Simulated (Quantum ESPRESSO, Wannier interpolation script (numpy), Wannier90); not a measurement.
# Strain and the Hall conductivities of Zr, part 2 of 2

Aim: follow the Hall conductivities of Zr as the cell is strained.

Quantum ESPRESSO and Wannier90; PBE, plane waves, spinors with spin–orbit coupling; Wannier interpolation.

So far. Step 6 (Sums over the zone): On the meshes from coarse to fine the spin Hall component z:xy at 300 K reads -252, -256 and -251 (hbar/e) S/cm. The last step changes it by about 2 %, so at the Fermi energy the sum has settled for this model. Step 7 (SCF on spinors, Quantum ESPRESSO): The run, held to time reversal, converged; its Fermi energy lies at 15.59 eV on this program's zero.

## 9. Sums over the zone

Level of this step: Wannier interpolation of PBE plane-wave DFT on spinors with spin-orbit coupling, PseudoDojo norm-conserving fully relativistic potentials; rigid bands, intrinsic parts (Wannier interpolation script (numpy)).

The same sums are made on Wannier90's model.

The input, berry.in:

```
seed = w
model = wannier90
reduce_mesh = true
fermi_energy = 15.58898
temperature = 300
threads = 4
electrons = 8
meshes = 25 25 15  50 50 30  75 75 45
outer_window = 9.56 50.47
frozen_window = 9.56 18.59
broadening = 0.1
```

Command:

```sh
$ python berry.py berry.in
```

What it wrote:

```text
Wannier interpolation of Berry-phase quantities

 bands 74, functions 36, k-points 75 (5 5 3), neighbours 8
 states in the outer window: 68 to 72; frozen: 14 to 20
 subspace: Omega_I = 40.9261 A^2 [...]; least singular value of the projections 2.59e-02; [...]; share on the trial orbitals 0.9601
 total spread 52.7685 A^2
   n      centre (A)                     spread (A^2)
   1    0.1103    2.4740    1.2378     1.4652
   2    0.1102    2.4736    1.2379     1.4651
   3   -0.2174    2.1065    1.9216     1.5524
   4   -0.2127    2.1062    1.9225     1.5536
   5   -0.7659    2.0221    0.9498     1.5444
   6   -0.7665    2.0230    0.9501     1.5444
[...]
sums are averaged over 48 operations of the point group (24 with time reversal)
 Fermi level of the model for 8 electrons at 300 K: 15.5539 eV (-35 meV from the typed one)
 model ready after 5 s

 anomalous Hall conductivity at the Fermi level (S/cm)
   mesh            T = 0: yz          zx          xy    |  T: yz          zx          xy       seconds   points summed
   25   25   15          0.0         0.0         0.0  |         0.0         0.0         0.0       7.9      9375
   50   50   30          0.0         0.0         0.0  |         0.0         0.0         0.0       5.3      6300
   75   75   45          0.0         0.0         0.0  |         0.0         0.0         0.0      13.3     16200
 mesh 25 25 15: spin Hall z:xy x:yz y:zx    -271.9     -22.5      -6.7; orbital    2645.4    6138.4    4643.5; Nernst   0.000   0.000   0.000
 mesh 50 50 30: spin Hall z:xy x:yz y:zx    -233.0     -36.5     -12.1; orbital    2741.3    6167.7    4680.7; Nernst   0.000   0.000   0.000
 mesh 75 75 45: spin Hall z:xy x:yz y:zx    -234.1     -30.1     -11.9; orbital    2690.9    6144.5    4728.4; Nernst   0.000   0.000   0.000
 largest part removed by the averaging on the shifted mesh 25 25 15 (noise of model and mesh): ahc 0, shc 19, ohc 320

 at the Fermi level, T = 300 K: states below 8.000, density of states 1.883 /eV a cell
[...]
plasma energies xx yy zz (eV):    4.247    4.247    4.591
[...]
spin Hall conductivity ((hbar/e) S/cm); rows current, columns field
   x         0.0        0.0        0.0
             0.0        0.0      -30.1
             0.0       11.9        0.0
   y         0.0        0.0       30.1
             0.0        0.0        0.0
           -11.9        0.0        0.0
   z         0.0     -234.1        0.0
           234.1        0.0        0.0
             0.0        0.0        0.0
 orbital (atom-centred) Hall conductivity ((hbar/e) S/cm); rows current, columns field
   x         0.0        0.0        0.0
             0.0        0.0     6144.5
             0.0    -4728.4        0.0
   y         0.0        0.0    -6144.5
             0.0        0.0        0.0
          4728.4        0.0        0.0
   z         0.0     2690.9        0.0
         -2690.9        0.0        0.0
             0.0        0.0        0.0
[...]
done after 32 s
```

It took 32 s on 4 threads of Arm Neoverse V1, shared host; peak memory 0.42 GiB.

Counting electrons on the dense mesh moves the Fermi energy by -35 meV from the typed one; the mesh and smearing of the self-consistent run and the miss of the model all enter. All sums of the script use the moved value.

The model follows the run's bands within 1.5 eV of the Fermi energy to 11 meV r.m.s. and 52 meV at worst, inside the 50 and 400 meV that were set as limits.

On the meshes from coarse to fine the spin Hall component z:xy at 300 K reads -272, -233 and -234 (hbar/e) S/cm. The last step changes it by under 1 %.

## 10. The other members

The remaining members follow the same steps, on meshes that follow the cell. Their meshes and the values on the three meshes of the zone sum are listed; a run whose values don't stand shows the reason.

| run | SCF mesh | Wannier mesh | finest sum | spin Hall value on the three meshes |
| --- | --- | --- | --- | --- |
| volume strain -0.060 | 8×8×4 | 5×5×3 | 75×75×45 | -301, -279, -277 |
| volume strain -0.040 | 8×8×4 | 5×5×3 | 75×75×45 | -306, -298, -303 |
| volume strain -0.020 | 8×8×4 | 5×5×3 | 75×75×45 | -279, -259, -263 |
| volume strain +0.020 | 7×7×4 | 5×5×3 | 70×70×42 | -210, -226, -224 |
| volume strain +0.040 | 7×7×4 | 5×5×3 | 70×70×42 | -169, -169, -177 |
| volume strain +0.060 | 7×7×4 | 5×5×3 | 70×70×42 | -166, -180, -171 |
| volume strain +0.080 | 7×7×4 | 5×5×3 | 70×70×42 | -149, -166, -163 |

## 11. Trends

| run | spin Hall conductivity ((hbar/e) S/cm) | miss along the path near the Fermi energy, r.m.s. (eV) |
| --- | --- | --- |
| unstrained | -251 | 0.0089 |
| volume strain -0.080 | -234 | 0.011 |
| volume strain -0.060 | -277 | 0.0102 |
| volume strain -0.040 | -303 | 0.0098 |
| volume strain -0.020 | -263 | 0.0089 |
| volume strain +0.020 | -224 | 0.0109 |
| volume strain +0.040 | -177 | 0.0107 |
| volume strain +0.060 | -171 | 0.0102 |
| volume strain +0.080 | -163 | 0.0101 |

The runs together, line y:zx. The spin Hall conductivity, y:zx by shift of the Fermi energy, zero at the neutral filling; values in (hbar/e) S/cm:

| shift of the Fermi energy (eV) | unstrained | volume strain -0.080 | volume strain -0.060 | volume strain -0.040 | volume strain -0.020 | volume strain +0.020 |
| --- | --- | --- | --- | --- | --- | --- |
| -1.50 | 277 | 245 | 244 | 252 | 277 | 258 |
| -1.40 | 214 | 214 | 208 | 213 | 211 | 220 |
| -1.25 | 228 | 496 | 403 | 333 | 273 | 181 |
| -1.15 | 402 | 322 | 355 | 401 | 418 | 337 |
| -1.00 | 115 | 74.9 | 83.9 | 93.5 | 103 | 139 |
| -0.90 | 56.8 | 34.8 | 41.2 | 48 | 53.4 | 62.6 |
| -0.80 | 32.3 | 16.5 | 21 | 26 | 30.1 | 35.1 |
| -0.65 | 14.2 | 0.3 | 3.6 | 8.3 | 12.5 | 16.9 |
| -0.55 | 12.7 | 10.8 | 4.1 | 7.5 | 10.9 | 14.6 |
| -0.40 | 124 | 99.9 | 50 | 56.4 | 83.5 | 91.9 |
| -0.30 | 111 | 154 | 176 | 156 | 99.2 | 110 |
| -0.20 | 16 | 34.6 | 33.8 | 30.8 | 24.5 | 17.5 |
| -0.05 | -7.6 | -3 | -1.3 | -4.3 | -2.7 | -6.2 |
| 0.00 | -9.7 | -11.9 | -7.6 | -9.3 | -5.7 | -8.5 |
| 0.05 | -10.4 | -19.6 | -13.5 | -13.4 | -7.4 | -8.8 |
| 0.20 | 9.7 | 18.4 | 16.4 | 12.6 | 12.6 | 12.4 |
| 0.30 | -66.3 | -38.9 | -51 | -61.3 | -63.7 | -52.7 |
| 0.40 | -138 | -116 | -122 | -124 | -144 | -119 |
| 0.55 | -232 | -200 | -206 | -212 | -216 | -225 |
| 0.65 | -393 | -315 | -322 | -340 | -360 | -379 |
| 0.80 | -612 | -552 | -575 | -589 | -606 | -620 |
| 0.90 | -613 | -650 | -658 | -660 | -634 | -621 |
| 1.00 | -396 | -570 | -511 | -442 | -408 | -450 |
| 1.15 | -461 | -263 | -367 | -438 | -487 | -455 |
| 1.25 | -361 | -409 | -371 | -341 | -362 | -354 |
| 1.40 | -367 | -377 | -387 | -383 | -384 | -350 |
| 1.50 | -379 | -398 | -392 | -384 | -382 | -372 |

The three components z:xy, x:yz and y:zx, in (ħ/e) S/cm:

| run | z:xy | x:yz | y:zx |
| --- | --- | --- | --- |
| unstrained | -251 | -36 | -10 |
| volume strain -0.080 | -234 | -30 | -12 |
| volume strain -0.060 | -277 | -27 | -8 |
| volume strain -0.040 | -303 | -29 | -9 |
| volume strain -0.020 | -263 | -33 | -6 |
| volume strain +0.020 | -224 | -39 | -8 |
| volume strain +0.040 | -177 | -32 | -9 |
| volume strain +0.060 | -171 | -38 | -9 |
| volume strain +0.080 | -163 | -29 | -8 |

## 12. A fit, tried on a run left out

If no state crosses the Fermi energy abruptly, the value should move smoothly with the strain ε, and a parabola σ = c0 + c1 ε + c2 ε² should hold the slope and its change. Runs flagged as in doubt, or whose last mesh step exceeds 10 %, are not used. The run “volume strain -0.040” is left out of the fit.

| ε | computed ((hbar/e) S/cm) | fit | residual |
| --- | --- | --- | --- |
| -0.080 | -234 | -252 | 18 |
| -0.060 | -277 | -258 | -19 |
| -0.020 | -263 | -253 | -10 |
| 0.000 | -251 | -242 | -8 |
| 0.020 | -224 | -226 | 2 |
| 0.040 | -177 | -205 | 28 |
| 0.060 | -171 | -178 | 7 |
| 0.080 | -163 | -145 | -18 |

Least squares gives c0 = -242.5, c1 = 669.8 and c2 = 6845 (hbar/e) S/cm, with an r.m.s. residual of 16. At ε = -0.040 the fit gives (-242.5) + (669.8) × (-0.040) + (6845) × (-0.040)² = -258, and the run left out has -303.

## 13. Outcome

| Item | Value |
| --- | --- |
| spin Hall conductivity z:xy, unstrained | -251 (hbar/e) S/cm |
| spin Hall conductivity z:xy, volume strain -0.080 | -234 (hbar/e) S/cm |
| spin Hall conductivity z:xy, volume strain -0.060 | -277 (hbar/e) S/cm |
| spin Hall conductivity z:xy, volume strain -0.040 | -303 (hbar/e) S/cm |
| spin Hall conductivity z:xy, volume strain -0.020 | -263 (hbar/e) S/cm |
| spin Hall conductivity z:xy, volume strain +0.020 | -224 (hbar/e) S/cm |
| spin Hall conductivity z:xy, volume strain +0.040 | -177 (hbar/e) S/cm |
| spin Hall conductivity z:xy, volume strain +0.060 | -171 (hbar/e) S/cm |
| spin Hall conductivity z:xy, volume strain +0.080 | -163 (hbar/e) S/cm |

In words: The component that moves most, z:xy, spans -303 to -163 (ħ/e) S/cm over the 9 runs whose values stand. Atoms moved with the cell and were not relaxed. The residuals aren't small against the spread, which can be noise of the meshes and models or real steps; the runs don't tell which. The fit misses the run left out by 45 (hbar/e) S/cm, a large part of the spread of 140, so this law describes the series poorly. All runs share the errors of the recipe, which such a test can't show. Only the intrinsic part is computed; wherever there are carriers, scattering adds side-jump and skew parts of either sign.

[Logs and program files are shortened in this print: banners, set-up blocks, solver, clock and traceback lines can be left out without a mark of their own.]

[Logs are printed without paths, hosts, clocks, repeated set-up lines and the standing remarks that a program may print on its own settings, such as how far it seeks lower states.]

[Hosts, paths, dates, database ids (printed as entryN), source tags and the programs' standing remarks are cut or masked in the printed files.]

[Where a cell is said to come from a database of computed structures, the database is the Materials Project.]

[Lattice constants of own cells that a recipe calls measured were typed without a cited source.]

[This study's Quantum ESPRESSO runs used version 7.5.]
